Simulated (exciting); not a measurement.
# CaTiO3 (perovskite at 1598 K): the O K edge from the Bethe–Salpeter equation, part 2 of 3

Aim: the O K absorption edge of CaTiO3 (perovskite at 1598 K) with the electron–hole interaction treated explicitly, and what each term of the kernel does.

exciting sodium; X-ray absorption, core-level Bethe-Salpeter equation, exchange and statically screened direct term, Tamm-Dancoff, all-electron LAPW+lo LDA.

So far. Step 3 (A richer basis for the empty states): Against the first ground state the total energy moves by -9 meV an atom and the gap by 0.00 eV.

## Step 4: Screening, kernels and BSE for O atom 9

The absorber has 2 Ti at 1.95 Å (linear, site symmetry 422).

Input file input.xml:

```
<input>
  <title>CaTiO3</title>
  <structure speciespath="." autormt="false" epslat="1.0e-5">
    <crystal>
      <basevect>-5.1952350609 5.1952350609 7.3536802400</basevect>
      <basevect>5.1952350609 -5.1952350609 7.3536802400</basevect>
      <basevect>5.1952350609 5.1952350609 -7.3536802400</basevect>
    </crystal>
    <species speciesfile="Ti.xml" rmt="2.068">
      <atom coord="0.5000000000 0.5000000000 0.0000000000"/>
      <atom coord="0.0000000000 0.0000000000 0.0000000000"/>
    </species>
    <species speciesfile="Ca.xml" rmt="2.274">
      <atom coord="0.2500000000 0.7500000000 0.5000000000"/>
      <atom coord="0.7500000000 0.2500000000 0.5000000000"/>
    </species>
    <species speciesfile="O.xml" rmt="1.499">
      <atom coord="0.7716000000 0.7284000000 0.5000000000"/>
      <atom coord="0.2716000000 0.7716000000 0.0432000000"/>
      <atom coord="0.2284000000 0.2716000000 0.5000000000"/>
      <atom coord="0.7284000000 0.2284000000 0.9568000000"/>
      <atom coord="0.7500000000 0.7500000000 0.0000000000"/>
      <atom coord="0.2500000000 0.2500000000 0.0000000000"/>
    </species>
  </structure>
  <groundstate do="skip" xctype="LDA_PW" ngridk="3 3 4" rgkmax="6.5" gmaxvr="14" nempty="8" swidth="0.001" maxscl="100" epsengy="1e-5"/>
  <xs xstype="BSE" ngridk="2 2 3" ngridq="2 2 3" vkloff="0.097 0.273 0.493" rgkmax="6.5" nempty="64" gqmax="3" lmaxapwwf="5" lmaxemat="2" broad="0.01654" tevout="true">
    <energywindow intv="18.010 19.627" points="439"/>
    <screening screentype="full" nempty="92"/>
    <BSE xas="true" xasspecies="3" xasatom="5" xasedge="K" bsetype="singlet" nstlxas="1 60"/>
    <qpointset>
      <qpoint>0 0 0</qpoint>
    </qpointset>
    <plan>
      <doonly task="xsgeneigvec"/>
      <doonly task="writepmatxs"/>
      <doonly task="scrgeneigvec"/>
      <doonly task="scrwritepmat"/>
      <doonly task="screen"/>
      <doonly task="scrcoulint"/>
      <doonly task="exccoulint"/>
    </plan>
  </xs>
</input>
```

Input file input.xml for the last start (plan only):

```
  <plan>
    <doonly task="bse"/>
  </plan>
```

The run is started by

```bash
OMP_NUM_THREADS=1 mpirun -n 2 exciting
OMP_NUM_THREADS=2 exciting
```

Numbers of over 12 decimals in the logs are rounded to 6 here.

Output:

```text
| EXCITING SODIUM started for task xsgeneigvec ( 301)                          =
One-shot GS runs for BSE calculations
One-shot GS runs for k+qmt/2 grids
Info(xsgeneigvec): Generating eigenvectors for Q-point      1
Info(xsgeneigvec): Generation of eigenvectors finished
| EXCITING SODIUM started for task writepmatxs ( 320)                          =
Info(writepmatxs): Momentum matrix elements finished
| EXCITING SODIUM started for task scrgeneigvec ( 401)                         =
One-shot GS runs for BSE calculations
One-shot GS runs for k+qmt/2 grids
Info(xsgeneigvec): Generating eigenvectors for Q-point      1
Using screening GS parameters.
Info(xsgeneigvec): Generation of eigenvectors finished
| EXCITING SODIUM started for task scrwritepmat ( 420)                         =
Info(writepmatxs): Momentum matrix elements finished
Info(scrwritepmat): Momentum matrix elements for screening finished
| EXCITING SODIUM started for task screen ( 430)                               =
Info(screenlauncher): Calculating screening for unshifted q-grid.
Info(screenlauncher): Number of q points:       6
Info(screenlauncher): lowest (partially)  unoccupied state:     41
Info(screenlauncher): highest (partially) occupied state  :     40
Info(screenlauncher): number of occupied states considered:   40
Info(screenlauncher): number of unoccupied states considered:   93
Info(screenlauncher): Starting loop over q-points
Info(screenlauncher): Screening for unshifted q-grid finished
Info(screenlauncher): Screening finished
| EXCITING SODIUM started for task scrcoulint ( 440)                           =
Info(scrcoulintlauncher): Setting up screened Coulomb interaction matrix W.
Info(scrcoulintlauncher): Using momentum transfer vectors from list :   1 to  1
Info(scrcoulintlauncher): Calculating screened Coulomb interaction matrix W
Info(scrcoulintlauncher): Momentum transfer list index: iqmt=  1
Info(scrcoulintlauncher): Momentum transfer: vqmtl=   0.000   0.000   0.000
Info(scrcoulintlauncher): Calculating RR block of W
Info(scrcoulint): Inspecting occupations...
Info(setranges_modxs): Number of non-reduced k-points:       12
Info(setranges_modxs): Number of states considered:      105
Info(setranges_modxs): Number of (partially) occupied states:        2
Info(setranges_modxs): Highest (partially) occupied states:       40
Info(setranges_modxs): Number of (partially) unoccupied states:       65
Info(setranges_modxs): Lowest (partially) unoccupied states:       41
Info(scrcoulint): Selecting transitions...
Info(select_transitions): Inspecting transitions in the  band interval:
  lowest occupied state:   1
  highest occupied state:   2
  lowest unoccupied state:  41
  highest unoccupied state: 100
  Opening gap with a scissor of:      0.000/H      0.000/eV
Info(select_transitions): Number of participating transitions:    1440
Info(scrcoulint): Size of file SCCLI will be about     0.016737 GB
Info(scrcoulint): Using q-grid
Info(scrcoulint): Number of reduced q-points:      6
Info(scrcoulint): Number of non-reduced q-points:     12
Info(scrcoulint): Calculating W(G1,G2,qr) fourier coefficients
Info(scrcoulint): Calculating W matrix elements
Info(scrcoulintlauncher): Screened coulomb interaction finished for iqmt=   1
| EXCITING SODIUM started for task exccoulint ( 441)                           =
Info(exccoulintlauncher): Setting up exchange interaction matrix V.
Info(exccoulintlauncher): Using momentum transfer vectors from list :   1 to  1
Info(exccoulintlauncher):Calculating exchange interaction matrix V
Info(exccoulintlauncher): Momentum transfer list index: iqmt=  1
Info(exccoulintlauncher): Momentum transfer: vqmtl=   0.000   0.000   0.000
Info(exccoulintlauncher): Calculating RR block of V
Info(exccoulint): Inspecting occupations...
Info(setranges_modxs): Number of non-reduced k-points:       12
Info(setranges_modxs): Number of states considered:      105
Info(setranges_modxs): Number of (partially) occupied states:        2
Info(setranges_modxs): Highest (partially) occupied states:       40
Info(setranges_modxs): Number of (partially) unoccupied states:       65
Info(setranges_modxs): Lowest (partially) unoccupied states:       41
Info(exccoulint): Selecting transitions...
Info(select_transitions): Inspecting transitions in the  band interval:
  lowest occupied state:   1
  highest occupied state:   2
  lowest unoccupied state:  41
  highest unoccupied state: 100
  Opening gap with a scissor of:      0.000/H      0.000/eV
Info(select_transitions): Number of participating transitions:    1440
Info(exccoulint): Size of file EXCLI will be about     0.016737 GB
Info(exccoulint): Generating plane wave matrix elements for momentum transfer iqmt=   1
  Timing (in seconds)	   :     932.443
Info(exccoulint): Generating V matrix elements
Info(exccoulint): Zeroing Coulomb potential at G+qmt index:  1
Info(exccoulintlauncher): Exchange interaction finished for iqmt=   1
| EXCITING SODIUM started for task bse ( 445)                                  =
Info(bselauncher): Init time:    2.437448
Info(bselauncher): Setting up and diagonalizing BSE Hamiltonian.
Info(bselauncher): Using momentum transfer vectors from list :   1 to  1
Info(bselauncher): Distributing qmt-points over   1 processes.
Info(bselauncher): BSE type: singlet
Info(bselauncher): Momentum transfer list index: iqmt=  1
Info(bselauncher): Momentum transfer: vqmtl=   0.000   0.000   0.000
Info(bse): Inspecting occupations...
Info(setranges_modxs): Number of non-reduced k-points:       12
Info(setranges_modxs): Number of states considered:      105
Info(setranges_modxs): Number of (partially) occupied states:        2
Info(setranges_modxs): Highest (partially) occupied states:       40
Info(setranges_modxs): Number of (partially) unoccupied states:       65
Info(setranges_modxs): Lowest (partially) unoccupied states:       41
Info(select_transitions): Inspecting transitions in the  band interval:
  lowest occupied state:   1
  highest occupied state:   2
  lowest unoccupied state:  41
  highest unoccupied state: 100
  Opening gap with a scissor of:      0.000/H      0.000/eV
Info(select_transitions): Number of participating transitions:    1440
Info(bse): Selecting transitions...
Info(bse):bsegap (eV):   502.272424
Info(bse): Assembling BSE matrix
  RR/RA blocks of global BSE-Hamiltonian:
  Size of the Hamiltonian:    1440
  Number of k-points:      12
  Distributing matrix to   1 processes
  Local matrix shape   1440 x  1440
Info(bse): max local RAM needed for BSE matrices ~     0.030899 GB
Info(setup_bse_block): Setting up RR part of hamiltonian
Info(setup_bse_block): Singlet spin state
Info(bse): Diagonalizing RR Hamiltonian (TDA)
Info(bse): Invoking Lapack routine ZHEEVR
      1440 eigen solutions found in the interval:
         i1=       1 i2=    1440
Info(bse): Writing excition energies and oscillator strengths to text file.
Info(makespectrum_dist): Making spectrum using formula for coupling with time reversed AR basis.
Info(makespectrum_dist): Using formalism for vanishing momentum transfer.
Info(writederived): Writing quantities derived from the macroscopic dielectric function.
Info(bselauncher): Spectrum finished for iqmt=  1
Info(bselauncher): All done for BSE type singlet
```

The job ended after 34 min (2 MPI ranks of Intel Xeon at 2.50GHz (Skylake/Cascade Lake), shared host).

Wall time by task: xsgeneigvec 46 s, writepmatxs 21 s, scrgeneigvec 37 s, scrwritepmat 21 s, screen 7.5 min, scrcoulint 8.2 min, exccoulint 16 min, bse 8.9 s.

The O K spectrum of O atom 9 (energy from the Kohn–Sham onset, core level to the lowest empty state found on the meshes used, 502.09 eV; the ground-state mesh sets it, and the shifted mesh has its lowest transition 0.19 eV above it; Im ε scaled to the maximum of the singlet run; cut below the end of the band set):

| E (eV) | isotropic | ε ⊥ c | ε ∥ c |
| --- | --- | --- | --- |
| -4.0 | 0.02 | 0.03 | 0.02 |
| -3.5 | 0.03 | 0.04 | 0.02 |
| -3.0 | 0.04 | 0.05 | 0.02 |
| -2.5 | 0.05 | 0.06 | 0.03 |
| -2.0 | 0.07 | 0.09 | 0.03 |
| -1.5 | 0.11 | 0.15 | 0.04 |
| -1.0 | 0.22 | 0.31 | 0.05 |
| -0.5 | 0.51 | 0.73 | 0.07 |
| 0.0 | 0.82 | 1.18 | 0.10 |
| 0.5 | 0.76 | 1.05 | 0.17 |
| 1.0 | 0.48 | 0.59 | 0.25 |
| 1.5 | 0.36 | 0.33 | 0.43 |
| 2.0 | 0.48 | 0.26 | 0.90 |
| 2.5 | 0.71 | 0.34 | 1.44 |
| 3.0 | 0.90 | 0.67 | 1.35 |
| 3.5 | 1.00 | 0.98 | 1.05 |
| 4.0 | 0.88 | 0.85 | 0.96 |
| 4.5 | 0.60 | 0.58 | 0.64 |
| 5.0 | 0.38 | 0.35 | 0.44 |
| 5.5 | 0.35 | 0.32 | 0.41 |
| 6.0 | 0.39 | 0.46 | 0.25 |
| 6.5 | 0.36 | 0.46 | 0.14 |
| 7.0 | 0.29 | 0.39 | 0.10 |
| 7.5 | 0.26 | 0.34 | 0.09 |
| 8.0 | 0.27 | 0.35 | 0.11 |
| 8.5 | 0.33 | 0.44 | 0.12 |
| 9.0 | 0.35 | 0.46 | 0.15 |
| 9.5 | 0.33 | 0.42 | 0.14 |
| 10.0 | 0.30 | 0.38 | 0.14 |
| 10.5 | 0.31 | 0.36 | 0.21 |
| 11.0 | 0.35 | 0.33 | 0.39 |
| 11.5 | 0.39 | 0.26 | 0.64 |
| 12.0 | 0.52 | 0.26 | 1.04 |
| 12.5 | 0.71 | 0.23 | 1.69 |
| 13.0 | 0.55 | 0.20 | 1.24 |
| 13.5 | 0.43 | 0.22 | 0.86 |
| 14.0 | 0.32 | 0.24 | 0.50 |
| 14.5 | 0.26 | 0.25 | 0.29 |
| 15.0 | 0.23 | 0.23 | 0.22 |
| 15.5 | 0.19 | 0.20 | 0.16 |
| 16.0 | 0.19 | 0.22 | 0.12 |
| 16.5 | 0.21 | 0.27 | 0.10 |
| 17.0 | 0.27 | 0.36 | 0.08 |
| 17.5 | 0.23 | 0.31 | 0.07 |
| 18.0 | 0.23 | 0.31 | 0.06 |
| 18.5 | 0.23 | 0.32 | 0.07 |
| 19.0 | 0.26 | 0.36 | 0.08 |
| 19.5 | 0.27 | 0.36 | 0.09 |
| 20.0 | 0.31 | 0.40 | 0.11 |
| 20.5 | 0.28 | 0.37 | 0.11 |
| 21.0 | 0.24 | 0.29 | 0.14 |
| 21.5 | 0.23 | 0.28 | 0.14 |
| 22.0 | 0.23 | 0.28 | 0.12 |
| 22.5 | 0.19 | 0.22 | 0.12 |
| 23.0 | 0.13 | 0.14 | 0.10 |

Maxima (height): 0.1 eV (0.83), 3.5 eV (1.00), 6.0 eV (0.40), 8.9 eV (0.35), 12.5 eV (0.72), 17.0 eV (0.27) and 20.0 eV (0.31).

The Hamiltonian has 1440 rows. The lowest groups of eigenvalues and the brightest ones, on the scale above (the program counts from the shifted mesh's onset, 0.19 eV higher). Core spinors bring spin-forbidden partners, so dark means forbidden by spin or by symmetry, and the shifted mesh splits states that symmetry would keep together:

| energy (eV) | states within 10 meV | relative strength |
| --- | --- | --- |
| -0.550 | 2 | 0.18 |
| -0.386 | 2 | 0.032 |
| -0.331 | 2 | 0.0083 |
| -0.200 | 1 | dark |
| -0.181 | 1 | 0.64 |
| -0.170 | 2 | 0.013 |
| 0.081 | 1 | 0.67 |
| 0.548 | 2 | 0.26 |
| 2.397 | 1 | 0.49 |
| 2.755 | 2 | 0.25 |
| 2.978 | 2 | 0.26 |
| 12.610 | 1 | 1.00 |

## Step 5: Screening, kernels and BSE for O atom 5

The absorber has 2 Ti at 1.95 Å (bent, 170°, site symmetry m2m). The screening of the first site is kept.

Edit input.xml of step 4 so:

```diff
@@ -27,5 +27,5 @@
   <xs xstype="BSE" ngridk="2 2 3" ngridq="2 2 3" vkloff="0.097 0.273 0.493" rgkmax="6.5" nempty="64" gqmax="3" lmaxapwwf="5" lmaxemat="2" broad="0.01654" tevout="true">
-    <energywindow intv="18.010 19.627" points="439"/>
+    <energywindow intv="18.009 19.626" points="439"/>
     <screening screentype="full" nempty="92"/>
-    <BSE xas="true" xasspecies="3" xasatom="5" xasedge="K" bsetype="singlet" nstlxas="1 60"/>
+    <BSE xas="true" xasspecies="3" xasatom="1" xasedge="K" bsetype="singlet" nstlxas="1 60"/>
     <qpointset>
@@ -34,7 +34,3 @@
     <plan>
-      <doonly task="xsgeneigvec"/>
       <doonly task="writepmatxs"/>
-      <doonly task="scrgeneigvec"/>
-      <doonly task="scrwritepmat"/>
-      <doonly task="screen"/>
       <doonly task="scrcoulint"/>
```

Input file input.xml for the last start (plan only):

```
  <plan>
    <doonly task="bse"/>
  </plan>
```

Output:

```text
| EXCITING SODIUM started for task writepmatxs ( 320)                          =
Info(writepmatxs): Momentum matrix elements finished
| EXCITING SODIUM started for task scrcoulint ( 440)                           =
Info(scrcoulintlauncher): Setting up screened Coulomb interaction matrix W.
Info(scrcoulintlauncher): Using momentum transfer vectors from list :   1 to  1
Info(scrcoulintlauncher): Calculating screened Coulomb interaction matrix W
Info(scrcoulintlauncher): Momentum transfer list index: iqmt=  1
[...]
Info(setup_bse_block): Setting up RR part of hamiltonian
Info(setup_bse_block): Singlet spin state
Info(bse): Diagonalizing RR Hamiltonian (TDA)
Info(bse): Invoking Lapack routine ZHEEVR
      1440 eigen solutions found in the interval:
         i1=       1 i2=    1440
Info(bse): Writing excition energies and oscillator strengths to text file.
Info(makespectrum_dist): Making spectrum using formula for coupling with time reversed AR basis.
Info(makespectrum_dist): Using formalism for vanishing momentum transfer.
Info(writederived): Writing quantities derived from the macroscopic dielectric function.
Info(bselauncher): Spectrum finished for iqmt=  1
Info(bselauncher): All done for BSE type singlet
```

It took 25 min on 2 MPI ranks.

Wall time by task: writepmatxs 24 s, scrcoulint 8.6 min, exccoulint 16 min, bse 8.9 s.

The O K spectrum of O atom 5 (energy from the Kohn–Sham onset, core level to the lowest empty state found on the meshes used, 502.06 eV; the ground-state mesh sets it, and the shifted mesh has its lowest transition 0.19 eV above it; Im ε scaled to the maximum of the singlet run; cut below the end of the band set):

| E (eV) | isotropic | ε ⊥ c | ε ∥ c |
| --- | --- | --- | --- |
| -4.0 | 0.02 | 0.02 | 0.03 |
| -3.5 | 0.03 | 0.03 | 0.03 |
| -3.0 | 0.04 | 0.03 | 0.04 |
| -2.5 | 0.05 | 0.04 | 0.06 |
| -2.0 | 0.07 | 0.06 | 0.08 |
| -1.5 | 0.11 | 0.09 | 0.13 |
| -1.0 | 0.19 | 0.17 | 0.25 |
| -0.5 | 0.45 | 0.38 | 0.59 |
| 0.0 | 0.94 | 0.73 | 1.34 |
| 0.5 | 0.73 | 0.57 | 1.05 |
| 1.0 | 0.43 | 0.38 | 0.53 |
| 1.5 | 0.34 | 0.35 | 0.33 |
| 2.0 | 0.43 | 0.51 | 0.26 |
| 2.5 | 0.71 | 0.89 | 0.33 |
| 3.0 | 0.90 | 1.04 | 0.62 |
| 3.5 | 0.99 | 1.03 | 0.92 |
| 4.0 | 0.87 | 0.89 | 0.82 |
| 4.5 | 0.67 | 0.67 | 0.68 |
| 5.0 | 0.42 | 0.43 | 0.40 |
| 5.5 | 0.36 | 0.36 | 0.35 |
| 6.0 | 0.40 | 0.35 | 0.51 |
| 6.5 | 0.36 | 0.31 | 0.46 |
| 7.0 | 0.28 | 0.24 | 0.35 |
| 7.5 | 0.24 | 0.20 | 0.31 |
| 8.0 | 0.26 | 0.18 | 0.42 |
| 8.5 | 0.32 | 0.25 | 0.45 |
| 9.0 | 0.39 | 0.37 | 0.45 |
| 9.5 | 0.33 | 0.30 | 0.37 |
| 10.0 | 0.29 | 0.27 | 0.33 |
| 10.5 | 0.33 | 0.33 | 0.34 |
| 11.0 | 0.37 | 0.34 | 0.42 |
| 11.5 | 0.40 | 0.43 | 0.35 |
| 12.0 | 0.59 | 0.74 | 0.29 |
| 12.5 | 0.69 | 0.93 | 0.19 |
| 13.0 | 0.53 | 0.70 | 0.17 |
| 13.5 | 0.44 | 0.55 | 0.23 |
| 14.0 | 0.36 | 0.40 | 0.28 |
| 14.5 | 0.27 | 0.29 | 0.25 |
| 15.0 | 0.21 | 0.22 | 0.20 |
| 15.5 | 0.17 | 0.16 | 0.19 |
| 16.0 | 0.19 | 0.16 | 0.23 |
| 16.5 | 0.19 | 0.16 | 0.24 |
| 17.0 | 0.20 | 0.15 | 0.28 |
| 17.5 | 0.18 | 0.13 | 0.29 |
| 18.0 | 0.18 | 0.12 | 0.29 |
| 18.5 | 0.21 | 0.16 | 0.31 |
| 19.0 | 0.29 | 0.23 | 0.42 |
| 19.5 | 0.36 | 0.29 | 0.51 |
| 20.0 | 0.35 | 0.28 | 0.50 |
| 20.5 | 0.27 | 0.24 | 0.34 |
| 21.0 | 0.22 | 0.21 | 0.25 |
| 21.5 | 0.21 | 0.21 | 0.22 |
| 22.0 | 0.22 | 0.24 | 0.18 |
| 22.5 | 0.20 | 0.22 | 0.15 |
| 23.0 | 0.18 | 0.19 | 0.14 |

Maxima (height): 0.1 eV (1.00), 3.4 eV (0.99), 6.1 eV (0.41), 8.9 eV (0.39), 12.5 eV (0.69), 16.9 eV (0.20) and 19.8 eV (0.38).

The Hamiltonian has 1440 rows. The lowest groups of eigenvalues and the brightest ones, on the scale above (the program counts from the shifted mesh's onset, 0.19 eV higher). Core spinors bring spin-forbidden partners, so dark means forbidden by spin or by symmetry, and the shifted mesh splits states that symmetry would keep together:

| energy (eV) | states within 10 meV | relative strength |
| --- | --- | --- |
| -0.422 | 2 | 0.031 |
| -0.387 | 2 | 0.06 |
| -0.323 | 2 | 0.015 |
| -0.256 | 2 | 0.0025 |
| -0.207 | 2 | 0.41 |
| -0.081 | 2 | 0.011 |
| -0.005 | 2 | 0.32 |
| 0.180 | 2 | 0.98 |
| 0.200 | 1 | 0.94 |
| 2.372 | 2 | 0.34 |
| 2.741 | 1 | 0.57 |
| 12.665 | 1 | 1.00 |

## Step 6: Independent particles

Edit input.xml of step 5 so:

```diff
@@ -29,3 +29,3 @@
     <screening screentype="full" nempty="92"/>
-    <BSE xas="true" xasspecies="3" xasatom="1" xasedge="K" bsetype="singlet" nstlxas="1 60"/>
+    <BSE xas="true" xasspecies="3" xasatom="1" xasedge="K" bsetype="IP" nstlxas="1 60"/>
     <qpointset>
@@ -34,5 +34,3 @@
     <plan>
-      <doonly task="writepmatxs"/>
-      <doonly task="scrcoulint"/>
-      <doonly task="exccoulint"/>
+      <doonly task="bse"/>
     </plan>
```

The run is started by

```bash
OMP_NUM_THREADS=2 exciting
```

Output:

```text
| EXCITING SODIUM started for task bse ( 445)                                  =
Info(bselauncher): Init time:    2.590637
Info(bselauncher): Setting up and diagonalizing BSE Hamiltonian.
Info(bselauncher): Using momentum transfer vectors from list :   1 to  1
Info(bselauncher): Distributing qmt-points over   1 processes.
Info(bselauncher): BSE type: IP
Info(bselauncher): Momentum transfer list index: iqmt=  1
Info(bselauncher): Momentum transfer: vqmtl=   0.000   0.000   0.000
Info(bse): Inspecting occupations...
Info(setranges_modxs): Number of non-reduced k-points:       12
[...]
highest unoccupied state: 100
  Opening gap with a scissor of:      0.000/H      0.000/eV
Info(select_transitions): Number of participating transitions:    1440
Info(bse): Selecting transitions...
Info(bse):bsegap (eV):   502.249057
Info(bse): IP requested, nothing much to do
Info(bse): Writing excition energies and oscillator strengths to text file.
Info(makespectrum_dist): Making spectrum using formula for coupling with time reversed AR basis.
Info(makespectrum_dist): Using formalism for vanishing momentum transfer.
Info(writederived): Writing quantities derived from the macroscopic dielectric function.
Info(bselauncher): Spectrum finished for iqmt=  1
Info(bselauncher): All done for BSE type IP
```

The job ended after 4.5 s (2 threads).

Maxima (height): 1.7 eV (0.57), 5.1 eV (0.87), 6.3 eV (0.58), 14.7 eV (0.83) and 20.7 eV (0.47); 4 lower ones aren't listed. Against the singlet run the r.m.s. difference is 64 %. Moving the earlier curve by +1.7 eV leaves 27 %. The highest maximum lies at 5.1 eV (0.87), against 0.1 eV (1.00).

(Part 2 of 3 ends here.)

[Banner, clock and machine lines of the logs are left out without a mark of their own.]

[Logs are printed without paths, hosts, clocks, repeated set-up lines and the standing remarks that a program may print on its own settings, such as how far it seeks lower states.]

[Hosts, paths, dates, database ids (printed as entryN), source tags and the programs' standing remarks are cut or masked in the printed files.]
